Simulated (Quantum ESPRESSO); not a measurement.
Computed O K edges (Quantum ESPRESSO XSpectra, LDA, excited-electron core hole (neutral cell), supercells with 5.4 to 7.0 Å between holes, Lorentzian half width 0.4 eV up to 4 eV, rising linearly to 1.75 eV at 25 eV (folded afterwards from narrower runs), without spin-orbit coupling) of these absorbers are given in random order:
A. Ti6O (P-31m): 6 Ti at 2.08 Å (octahedral, site symmetry -3m)
B. SrCoO3 (Pm-3m): 2 Co at 1.91 Å (linear, site symmetry 4/mmm)
C. Ho2BiO2 (I4/mmm): 4 Ho at 2.21 Å (distorted tetrahedral, site symmetry -4m2)

Energy from 523.1 eV of photon energy (total-energy differences, less 8.8 eV, the free-atom term for the hole's spin); mean of 1 over the first 20 eV. In the free atom LDA prices this hole about 4 eV below PBE, which is itself good to a few eV.

```
E (eV)  spectrum 1  spectrum 2  spectrum 3
 -2.00        0.07        0.04        0.04
 -1.25        0.10        0.05        0.04
 -0.50        0.20        0.05        0.05
  0.25        0.58        0.07        0.06
  1.00        0.84        0.09        0.07
  1.75        0.76        0.13        0.09
  2.50        0.60        0.24        0.13
  3.25        0.44        0.67        0.22
  4.00        0.26        1.59        0.56
  4.75        0.32        1.61        1.34
  5.50        0.58        1.16        2.65
  6.25        1.08        1.33        2.28
  7.00        1.50        2.13        1.99
  7.75        1.68        1.66        1.60
  8.50        1.26        1.15        1.12
  9.25        0.93        0.90        0.86
 10.00        0.95        0.81        0.72
 10.75        1.20        0.80        0.57
 11.50        1.40        0.86        0.51
 12.25        1.48        1.00        0.57
 13.00        1.70        1.07        0.78
 13.75        1.86        1.07        0.99
 14.50        1.60        0.98        1.12
 15.25        1.33        0.90        0.92
 16.00        1.08        0.88        0.76
 16.75        0.82        0.83        0.73
 17.50        0.69        0.75        0.72
 18.25        0.65        0.71        0.75
 19.00        0.65        0.69        0.78
 19.75        0.67        0.69        0.79
 20.50        0.71        0.69        0.79
 21.25        0.77        0.67        0.77
 22.00        0.79        0.67        0.75
 22.75        0.72        0.67        0.71
 23.50        0.63        0.66        0.67
 24.25        0.57        0.66        0.68
 25.00        0.53        0.66        0.71
 25.75        0.50        0.65        0.73
 26.50        0.49        0.65        0.75
 27.25        0.49        0.63        0.75
 28.00        0.52        0.62        0.74
 28.75        0.55        0.60        0.72
 29.50        0.57        0.59        0.69
 30.25        0.59        0.59        0.66
 31.00        0.59        0.60        0.64
 31.75        0.60        0.61        0.63
```

Q: Which spectrum belongs to which crystal?

Spectrum 1 is B (rising edge 523.5 eV, maxima 0.9 eV (0.84), 7.6 eV (1.70) and 13.6 eV (1.87) above its zero). Spectrum 2 is C (rising edge 526.3 eV, maxima 1.5 eV (1.76) and 4.2 eV (2.18) above its zero). Spectrum 3 is A (rising edge 527.2 eV, maxima 1.7 eV (2.80) and 3.2 eV (2.07) above its zero). After the best relative shift (up to 4 eV allowed) the most alike pair, Ho2BiO2 (I4/mmm) and Ti6O (P-31m), differs by 35 % r.m.s., the least alike, SrCoO3 (Pm-3m) and Ti6O (P-31m), by 60 %. Between 0 and 20 eV on the axis shown, these two part most near 5.6 eV, where Ti6O (P-31m) is higher by 2.1. The rising edges span 3.7 eV, lowest for SrCoO3 (Pm-3m).

The spins start ferromagnetically in a simple order, which needn't be the measured one; gap and edge can depend on it. The run has no spin polarisation, although Ho can carry a moment. Lanthanide 4f electrons are frozen in the core. Lifetime broadening is put in by hand, and intensities beyond about 20 eV depend on it. An odd electron count makes a spin-paired run metallic (right for a metal, not for a magnetic or distorted insulator) in Ho2BiO2 (I4/mmm). No gap over 0.35 eV is found on the unit cell's mesh (right for a metal, a fault of the functional for a small-gap or correlated insulator) in Ti6O (P-31m), SrCoO3 (Pm-3m) and Ho2BiO2 (I4/mmm). Some cells keep the holes under 6.5 Å apart, so shapes are probably not fully converged. The structures are entries of the Crystallography Open Database and the Materials Project (computed), used as given.

Measured cost of this study's runs, whether or not they are used above, on shared hosts:

| program | run | level | formula | atoms | k-mesh | cutoff | core hole | hardware | runs | wall time |
| --- | --- | --- | --- | --- | --- | --- | --- | --- | --- | --- |
| Quantum ESPRESSO's pw.x | SCF | LDA | Ho2BiO2 | 5 | 10×10×10 | 50 Ry | – | 4 MPI ranks of Arm Neoverse V2 | 1 | 2.2 min |
| Quantum ESPRESSO's pw.x | SCF | LDA | Ho2BiO2 | 10 | 5×5×5 | 50 Ry | various | 4 MPI ranks of Arm Neoverse V2 | 2 | 91 to 93 s each |
| Quantum ESPRESSO's ld1.x | pseudopotential | LDA | Ho2BiO2 | 10 | – | – | XCH | 1 thread of Arm Neoverse V2 | 1 | 0.61 s |
| Quantum ESPRESSO's xspectra.x | absorption spectrum | LDA | Ho2BiO2 | 10 | 6×6×6 | 50 Ry | XCH | 4 MPI ranks of Arm Neoverse V2 | 1 | 6 min |
| Quantum ESPRESSO's pw.x | SCF | LDA, spin-polarised | SrCoO3 | 5 | 7×7×7 | 50 Ry | – | 4 MPI ranks of Arm Neoverse V1 | 1 | 52 s |
| Quantum ESPRESSO's pw.x | SCF | LDA, spin-polarised | SrCoO3 | 10 | 7×7×7 | 50 Ry | various | 4 MPI ranks of Arm Neoverse V1 | 3 | 2.2 to 3.9 min each |
| Quantum ESPRESSO's ld1.x | pseudopotential | LDA | SrCoO3 | 10 | – | – | XCH | 1 thread of Arm Neoverse V1 | 1 | 0.64 s |
| Quantum ESPRESSO's xspectra.x | absorption spectrum | LDA | SrCoO3 | 10 | 8×8×8 | 50 Ry | XCH | 4 MPI ranks of Arm Neoverse V1 | 1 | 13 min |
| Quantum ESPRESSO's pw.x | SCF | LDA | Ti6O | 7 | 6×6×6 | 52 Ry | – | 8 MPI ranks of AMD EPYC 9B45 (Zen 5) | 1 | 13 s |
| Quantum ESPRESSO's pw.x | SCF | LDA | Ti6O | 21 | 4×4×4 | 52 Ry | various | 8 MPI ranks of AMD EPYC 9B45 (Zen 5) | 3 | 86 s to 2 min each |
| Quantum ESPRESSO's ld1.x | pseudopotential | LDA | Ti6O | 21 | – | – | XCH | 1 thread of AMD EPYC 9B45 (Zen 5) | 1 | 0.65 s |
| Quantum ESPRESSO's xspectra.x | absorption spectrum | LDA | Ti6O | 21 | 5×5×5 | 52 Ry | XCH | 8 MPI ranks of AMD EPYC 9B45 (Zen 5) | 1 | 6.8 min |

Each time is that of one step. Some steps read the files of earlier runs, which need not all be listed here.

[Logs are printed without paths, hosts, clocks, repeated set-up lines and the standing remarks that a program may print on its own settings, such as how far it seeks lower states.]

[Hosts, paths, dates, database ids (printed as entryN), source tags and the programs' standing remarks are cut or masked in the printed files.]

[This study's Quantum ESPRESSO runs used version 7.5.]
